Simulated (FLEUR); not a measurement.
# FeAgO2: parallel and opposed starts

Does FeAgO2 prefer parallel or opposed moments?

Program: FLEUR MaX-R8.1. Level of theory: PBE with U = 4.5 eV on Fe d; all-electron FLAPW, Dirac cores, scalar-relativistic bands. Results are calculated unless marked as measured.

The database entry behind the starting cell has ideal inner coordinates that were not refined, so it need not match the best structure at ambient conditions.

## Step 1: Set-up

Symmetry: P6_3/mmc, No. 194, hexagonal system. The conventional cell has a = 3.039 Å, b = 3.039 Å, c = 12.395 Å, α = 90.00°, β = 90.00°, γ = 120.00°. Nearest to Fe lie 6 O at 2.04 Å. Ag has 2 O at 2.07 Å nearest. Nearest to O lie 3 Fe at 2.04 Å and 1 Ag at 2.07 Å. Farther neighbours and most contacts between anions are not listed.

Coordinates:

```cif
data_structure
_symmetry_space_group_name_H-M 'P 1'
_symmetry_Int_Tables_number 1
_cell_length_a 3.0390
_cell_length_b 3.0390
_cell_length_c 12.3950
_cell_angle_alpha 90.000
_cell_angle_beta 90.000
_cell_angle_gamma 120.000
_cell_volume 99.14
loop_
_atom_site_label
_atom_site_type_symbol
_atom_site_fract_x
_atom_site_fract_y
_atom_site_fract_z
_atom_site_occupancy
Fe1 Fe 0.00000 0.00000 0.00000 1
Fe2 Fe 0.00000 0.00000 0.50000 1
Ag3 Ag 0.33333 0.66667 0.25000 1
Ag4 Ag 0.66667 0.33333 0.75000 1
O5 O 0.33333 0.66667 0.08330 1
O6 O 0.66667 0.33333 0.58330 1
O7 O 0.33333 0.66667 0.41670 1
O8 O 0.66667 0.33333 0.91670 1
```

## Step 2: Start 1: ferro ++

The parallel start is the test of whether parallel moments hold. The U counters the self-interaction that shrinks the moments of a localised shell.

inpgen writes inp.xml from crystal.txt; cutoffs, mixing, functional, smearing and local orbitals are then set in the file. The k list default-1 (kpts.xml, not shown) is a Γ-centred 8×8×2 mesh; where the ranks do not divide the number of points, some are split in two of half the weight.

inp.xml

```
<?xml version="1.0" encoding="UTF-8" standalone="no"?>
<fleurInput fleurInputVersion="0.39">
   <comment>
      FeAgO2
   </comment>
   <calculationSetup>
      <cutoffs Kmax="4.4" Gmax="13.2" GmaxXC="13.2" numbands="0"/>
      <scfLoop itmax="120" minDistance="0.0001" maxIterBroyd="15" imix="Anderson" alpha="0.05" precondParam="0.0" spinf="2.0" sdNocoIR="T"/>
      <coreElectrons ctail="T" frcor="F" kcrel="0" coretail_lmax="0"/>
      <xcFunctional name="pbe" relativisticCorrections="F"/>
      <magnetism jspins="2"/>
      <soc l_soc="F" theta="0.0" phi="0.0" spav="F"/>
      <expertModes spex="0" secvar="F"/>
      <geometryOptimization l_f="F" forcealpha="1.0" forcemix="BFGS" epsdisp="0.00001" epsforce="0.00001"/>
      <ldaU l_linMix="F" mixParam="0.05" spinf="1.0"/>
   </calculationSetup>
   <cell>
      <bzIntegration valenceElectrons="90.0" mode="hist" fermiSmearingEnergy="0.00183747">
         <kPointListSelection listName="default-1"/>
         <xi:include xmlns:xi="http://www.w3.org/2001/XInclude" href="kpts.xml"> </xi:include>
      </bzIntegration>
      <xi:include xmlns:xi="http://www.w3.org/2001/XInclude" href="sym.xml"> </xi:include>
      <bulkLattice scale="1.0">
         <bravaisMatrix>
            <row-1>    5.7428776926594001     0.0000000000000000     0.0000000000000000</row-1>
            <row-2>   -2.8714388463297000     4.9734779726682845     0.0000000000000000</row-2>
            <row-3>    0.0000000000000000     0.0000000000000000    23.4231553144169986</row-3>
         </bravaisMatrix>
      </bulkLattice>
   </cell>
   <atomSpecies>
      <species name="Iron (Fe) 4.001" element="Fe" atomicNumber="26">
         <mtSphere radius="2.4" gridPoints="793" logIncrement="0.015"/>
         <atomicCutoffs lmax="10" lnonsphr="8"/>
         <electronConfig flipSpins="F">
            <coreConfig>(1s1/2) (2s1/2) (2p1/2) (2p3/2)</coreConfig>
            <valenceConfig>(3s1/2) (3p1/2) (3p3/2) (4s1/2) (3d3/2) (3d5/2)</valenceConfig>
            <stateOccupation state="(3d3/2)" spinUp="2.0" spinDown="0.4"/>
            <stateOccupation state="(3d5/2)" spinUp="3.0" spinDown="0.6"/>
         </electronConfig>
         <energyParameters s="4" p="4" d="3" f="4"/>
         <ldaU l="2" U="4.5" J="0.0" l_amf="F"/>
         <lo type="SCLO" l="0" n="3" eDeriv="0"/>
         <lo type="SCLO" l="1" n="3" eDeriv="0"/>
      </species>
      <species name="Silver (Ag)" element="Ag" atomicNumber="47">
         <mtSphere radius="2.45" gridPoints="811" logIncrement="0.016"/>
         <atomicCutoffs lmax="10" lnonsphr="8"/>
         <electronConfig flipSpins="F">
            <coreConfig>(1s1/2) (2s1/2) (2p1/2) (2p3/2) (3s1/2) (3p1/2) (3p3/2) (4s1/2) (3d3/2) (3d5/2)</coreConfig>
            <valenceConfig>(4p1/2) (4p3/2) (5s1/2) (4d3/2) (4d5/2)</valenceConfig>
            <stateOccupation state="(5s1/2)" spinUp="0.500000" spinDown="0.500000"/>
         </electronConfig>
         <energyParameters s="5" p="5" d="4" f="4"/>
         <lo type="SCLO" l="1" n="4" eDeriv="0"/>
      </species>
      <species name="Oxygen (O)" element="O" atomicNumber="8">
         <mtSphere radius="1.35" gridPoints="447" logIncrement="0.023"/>
         <atomicCutoffs lmax="6" lnonsphr="4"/>
         <electronConfig flipSpins="F">
            <coreConfig>(1s1/2)</coreConfig>
            <valenceConfig>(2s1/2) (2p1/2) (2p3/2)</valenceConfig>
            <stateOccupation state="(2p1/2)" spinUp="0.666667" spinDown="0.666667"/>
            <stateOccupation state="(2p3/2)" spinUp="1.333333" spinDown="1.333333"/>
         </electronConfig>
         <energyParameters s="2" p="2" d="3" f="4"/>
      </species>
   </atomSpecies>
   <atomGroups>
      <atomGroup species="Iron (Fe) 4.001">
         <relPos label="                   1">.0000000000 .0000000000 .0000000000</relPos>
         <relPos label="                   2">.0000000000 .0000000000 1.000/2.000</relPos>
         <force calculate="T" relaxXYZ="TTT"/>
      </atomGroup>
      <atomGroup species="Silver (Ag)">
         <relPos label="                   3">1.000/3.000 -1.000/3.000 1.000/4.000</relPos>
         <relPos label="                   4">-1.000/3.000 1.000/3.000 -1.000/4.000</relPos>
         <force calculate="T" relaxXYZ="TTT"/>
      </atomGroup>
      <atomGroup species="Oxygen (O)">
         <relPos label="                   5">1.000/3.000 -1.000/3.000 .0833000000</relPos>
         <relPos label="                   6">-1.000/3.000 1.000/3.000 -.4167000000</relPos>
         <relPos label="                   7">1.000/3.000 -1.000/3.000 .4167000000</relPos>
         <relPos label="                   8">-1.000/3.000 1.000/3.000 -.0833000000</relPos>
         <force calculate="T" relaxXYZ="TTT"/>
      </atomGroup>
   </atomGroups>
   <output dos="F" band="F" slice="F">
      <bandDOS minEnergy="-.5*Htr" maxEnergy="0.5*Htr" sigma="0.015" storeEVData="T"/>
      <plotting iplot="0" polar="F">
         <plot TwoD="T" vec1="  1.0  0.0  0.0" vec2="  0.0  1.0  0.0" vec3="  0.0  0.0  1.0" zero="  0.0  0.0  0.0" file="plot"/>
      </plotting>
      <moessbauerParams electricFieldGradient="F" isomerShift="F" coreHyperfine="F" valenceHyperfine="F"/>
   </output>
</fleurInput>
```

crystal.txt

```
FeAgO2
&input film=F cartesian=F /
3.03900000000  0.00000000000  0.00000000000
-1.51950000000  2.63185120210  0.00000000000
0.00000000000  0.00000000000  12.39500000000
1.8897261246
1.0 1.0 1.0

8
26 0.00000000000  0.00000000000  0.00000000000 : 4.001
26 0.00000000000  0.00000000000  0.50000000000 : 4.001
47 0.33333333333  0.66666666667  0.25000000000
47 0.66666666667  0.33333333333  0.75000000000
8 0.33333333333  0.66666666667  0.08330000000
8 0.66666666667  0.33333333333  0.58330000000
8 0.33333333333  0.66666666667  0.41670000000
8 0.66666666667  0.33333333333  0.91670000000

&kpt div1=8 div2=8 div3=2 gamma=T /
```

Launch:

```sh
$ OMP_NUM_THREADS=1 inpgen -f crystal.txt > inpgen.log  # inp.xml is then edited as shown
$ OMP_NUM_THREADS=1 mpirun -n 4 fleur_MPI > fleur.log
```

The program printed:

```text
Welcome to FLEUR        (www.flapw.de)
      MaX-Release 8.1          (www.max-centre.eu)

 ========== k-point set info ==========
 Selected k-point list: default-1
 k-point list type: mesh
 8 x 8 x 2
 Number of k points: 20

 ------------Calculation Setup---------------------------
 Number of MPI-tasks      :            4
 Number of PE/node        :            4
 Number of OMP-threads    :            1
 k-points in parallel     :            4
 pe's per k-point         :            1
 No of k-point loops      :            5
 Eigenvalue solver        :       lapack
 Number of basis functions:         1024
 Approximate size of matrices (H+S) per k-point:         0.016 GB
 --------------------------------------------------------
 no density matrix found ... skipping LDA+U
 Reset of history
 Iteration:     1   Distance:      29.85724484 me/bohr^3
 Iteration:     2   Distance:      24.17884718 me/bohr^3
 Iteration:     3   Distance:      20.20122207 me/bohr^3
 Iteration:     4   Distance:      12.49199994 me/bohr^3
 Iteration:     5   Distance:      11.42177110 me/bohr^3
 Iteration:     6   Distance:       7.87881027 me/bohr^3
 Iteration:     7   Distance:       4.78406183 me/bohr^3
 Iteration:     8   Distance:       1.99211155 me/bohr^3
 Iteration:     9   Distance:       1.94881160 me/bohr^3
 Iteration:    10   Distance:       0.99605895 me/bohr^3
 Iteration:    11   Distance:       0.67518143 me/bohr^3
 Iteration:    12   Distance:       0.25692570 me/bohr^3
 Iteration:    13   Distance:       0.14656883 me/bohr^3
 Iteration:    14   Distance:       0.06585728 me/bohr^3
 Iteration:    15   Distance:       0.05045065 me/bohr^3
 Iteration:    16   Distance:       0.04613206 me/bohr^3
 Iteration:    17   Distance:       0.04091495 me/bohr^3
 Iteration:    18   Distance:       0.02537682 me/bohr^3
 Iteration:    19   Distance:       0.01120619 me/bohr^3
 Iteration:    20   Distance:       0.00639182 me/bohr^3
 Iteration:    21   Distance:       0.00507374 me/bohr^3
 Iteration:    22   Distance:       0.00142446 me/bohr^3
 Iteration:    23   Distance:       0.00045134 me/bohr^3
 Iteration:    24   Distance:       0.00070473 me/bohr^3
 Iteration:    25   Distance:       0.00015435 me/bohr^3
 Iteration:    26   Distance:       0.00001393 me/bohr^3

 ********************************************************************
 Run finished successfully
 Stop message:
   all done
 ********************************************************************

--- out.xml (last complete iteration) ---
<iteration numberForCurrentRun="   26" overallNumber="   26">
         [... left out ...]
         <bandgap value="1.1221014656" units="eV"/>
         <sumValenceSingleParticleEnergies value="-51.6853747825" units="Htr"/>
         <FermiEnergy value="0.2590939530" units="Htr"/>
         <valenceDensity>
            <mtCharges spin="1">
               <mtCharge atomType="1" total="9.5370839" s="1.1976623" p="3.2608202" d="4.9910577" f="0.0607913"/>
               <mtCharge atomType="2" total="7.8540387" s="0.1780936" p="3.1063480" d="4.5371187" f="0.0228110"/>
               <mtCharge atomType="3" total="2.2725444" s="0.6789094" p="1.5898859" d="0.0032430" f="0.0004272"/>
            </mtCharges>
            <mtCharges spin="2">
               <mtCharge atomType="1" total="5.2639329" s="1.1703334" p="3.2362637" d="0.7759248" f="0.0579386"/>
               <mtCharge atomType="2" total="7.7950108" s="0.1633763" p="3.0971060" d="4.5049764" f="0.0208979"/>
               <mtCharge atomType="3" total="2.0315560" s="0.6610964" p="1.3680318" d="0.0021746" f="0.0002125"/>
            </mtCharges>
            <spinDependentCharge spin="1" total="50.0000000" interstitial="6.1275769" mtSpheres="43.8724231"/>
            <spinDependentCharge spin="2" total="40.0000000" interstitial="5.7558885" mtSpheres="34.2441115"/>
            <totalCharge value="90.0000000000"/>
         </valenceDensity>
         [... left out ...]
         <allElectronCharges>
            <spinDependentCharge spin="1" total="94.0000000" interstitial="6.1284844" mtSpheres="87.8715156"/>
            <spinDependentCharge spin="2" total="84.0000000" interstitial="5.7567953" mtSpheres="78.2432047"/>
            <totalCharge value="177.9999999657"/>
         </allElectronCharges>
         <magneticMomentsInMTSpheres units="muBohr">
            <globalMagMoment atomType="1" vec="0.00000   0.00000   4.27315"/>
            <localMagMoment atomType="1" vec="0.00000   0.00000   4.27315"/>
            <globalMagMoment atomType="2" vec="0.00000   0.00000   0.05903"/>
            <localMagMoment atomType="2" vec="0.00000   0.00000   0.05903"/>
            <globalMagMoment atomType="3" vec="0.00000   0.00000   0.24099"/>
            <localMagMoment atomType="3" vec="0.00000   0.00000   0.24099"/>
         </magneticMomentsInMTSpheres>
         <moessbauerParams unitsHFF="kG" unitsIS="e/bohr^3" unitsEFG="Htr/bohr^2">
         </moessbauerParams>
         <totalEnergy value="   -13481.0197071121" units="Htr">
            <sumOfEigenvalues value="    -7990.9834524891">
               <coreElectrons value="-7939.2980777066"/>
               <valenceElectrons value="-51.6853747825"/>
            </sumOfEigenvalues>
            <densityCoulombPotentialIntegral value="-21419.8000038988"/>
            <densityEffectivePotentialIntegral value="-21999.0475475901"/>
            <chargeDenXCDenIntegral value="-445.0591517169"/>
            <FockExchangeEnergyValence value="0.0000000000"/>
            <FockExchangeEnergyCore value="0.0000000000"/>
            <atomTypeDependentContributions atomType="1">
               <electronNucleiInteractionDifferentMTs value="3037.2531682299"/>
               <MadelungTerm value="-19.2939378140"/>
            </atomTypeDependentContributions>
            <atomTypeDependentContributions atomType="2">
               <electronNucleiInteractionDifferentMTs value="12874.2385540519"/>
               <MadelungTerm value="-39.3339399618"/>
            </atomTypeDependentContributions>
            <atomTypeDependentContributions atomType="3">
               <electronNucleiInteractionDifferentMTs value="343.0588235705"/>
               <MadelungTerm value="-21.8012554732"/>
            </atomTypeDependentContributions>
            <dftUCorrection value="-0.8550305544"/>
            <tkbTimesEntropy value="0.0000000000"/>
            <freeEnergy value="-13481.0197071121"/>
            <extrapolationTo0K value="-13481.0197071121"/>
         </totalEnergy>
         <ldaUDensityMatrix>
            <densityMatrixFor spin="1" atomType="1" uIndex="1" l="2" U="4.50000000" J="0.00000000">
               (+0.99893,+0.00000) (+0.00000,+0.00000) (+0.00000,+0.00000) (+0.00000,+0.02384) (+0.00000,+0.00000)
               (+0.00000,+0.00000) (+1.00778,+0.00000) (+0.00000,+0.00000) (+0.00000,+0.00000) (+0.00000,-0.02384)
               (+0.00000,+0.00000) (+0.00000,+0.00000) (+0.97764,+0.00000) (+0.00000,+0.00000) (+0.00000,+0.00000)
               (+0.00000,-0.02384) (+0.00000,+0.00000) (+0.00000,+0.00000) (+1.00778,+0.00000) (+0.00000,+0.00000)
               (+0.00000,+0.00000) (+0.00000,+0.02384) (+0.00000,+0.00000) (+0.00000,+0.00000) (+0.99893,+0.00000)
            </densityMatrixFor>
            <densityMatrixFor spin="2" atomType="1" uIndex="1" l="2" U="4.50000000" J="0.00000000">
               (+0.15878,+0.00000) (+0.00000,+0.00000) (+0.00000,+0.00000) (+0.00000,+0.11140) (+0.00000,+0.00000)
               (+0.00000,+0.00000) (+0.20318,+0.00000) (+0.00000,+0.00000) (+0.00000,+0.00000) (+0.00000,-0.11140)
               (+0.00000,+0.00000) (+0.00000,+0.00000) (+0.05200,+0.00000) (+0.00000,+0.00000) (+0.00000,+0.00000)
               (+0.00000,-0.11140) (+0.00000,+0.00000) (+0.00000,+0.00000) (+0.20318,+0.00000) (+0.00000,+0.00000)
               (+0.00000,+0.00000) (+0.00000,+0.11140) (+0.00000,+0.00000) (+0.00000,+0.00000) (+0.15878,+0.00000)
            </densityMatrixFor>
         </ldaUDensityMatrix>
         <ldaUDensityMatrixConvergence>
            <distance spin="1" distance="0.000000"/>
            <distance spin="2" distance="0.000000"/>
         </ldaUDensityMatrixConvergence>
         <densityConvergence units="me/bohr^3">
            <chargeDensity spin="1" distance="0.0000079707"/>
            <chargeDensity spin="2" distance="0.0000101683"/>
            <overallChargeDensity distance="0.0000139322"/>
            <spinDensity distance="0.0000118215"/>
         </densityConvergence>
      </iteration>
```

Wall time 2.1 min (4 MPI ranks of Intel Xeon Platinum 8488C (Sapphire Rapids), shared host); peak memory 0.48 GiB; 8.3 min of CPU time.

Spin moment in the muffin-tin sphere by atom:

```csv
atom,spin moment in the muffin-tin sphere (μB)
Fe1,4.27
Fe2,4.27
Ag3,0.06
Ag4,0.06
O5,0.24
O6,0.24
O7,0.24
O8,0.24
```

Numbers from this step:

```
free energy                                                       : -366837.2342 eV
program's band gap on this mesh (in a metal only a level spacing) : 1.122 eV
magnetization                                                     : 10 μB
final state                                                       : ferromagnetic
```

After 26 cycles the largest moment stands at 4.27 μB.

(Part 1 of 2 ends here.)

[Logs and program files are shortened in this print: banners, set-up blocks, solver, clock and traceback lines can be left out without a mark of their own.]

[Logs are printed without paths, hosts, clocks, repeated set-up lines and the standing remarks that a program may print on its own settings, such as how far it seeks lower states.]

[Hosts, paths, dates, database ids (printed as entryN), source tags and the programs' standing remarks are cut or masked in the printed files.]

[Where a cell is said to come from a database of computed structures, the database is the Materials Project.]
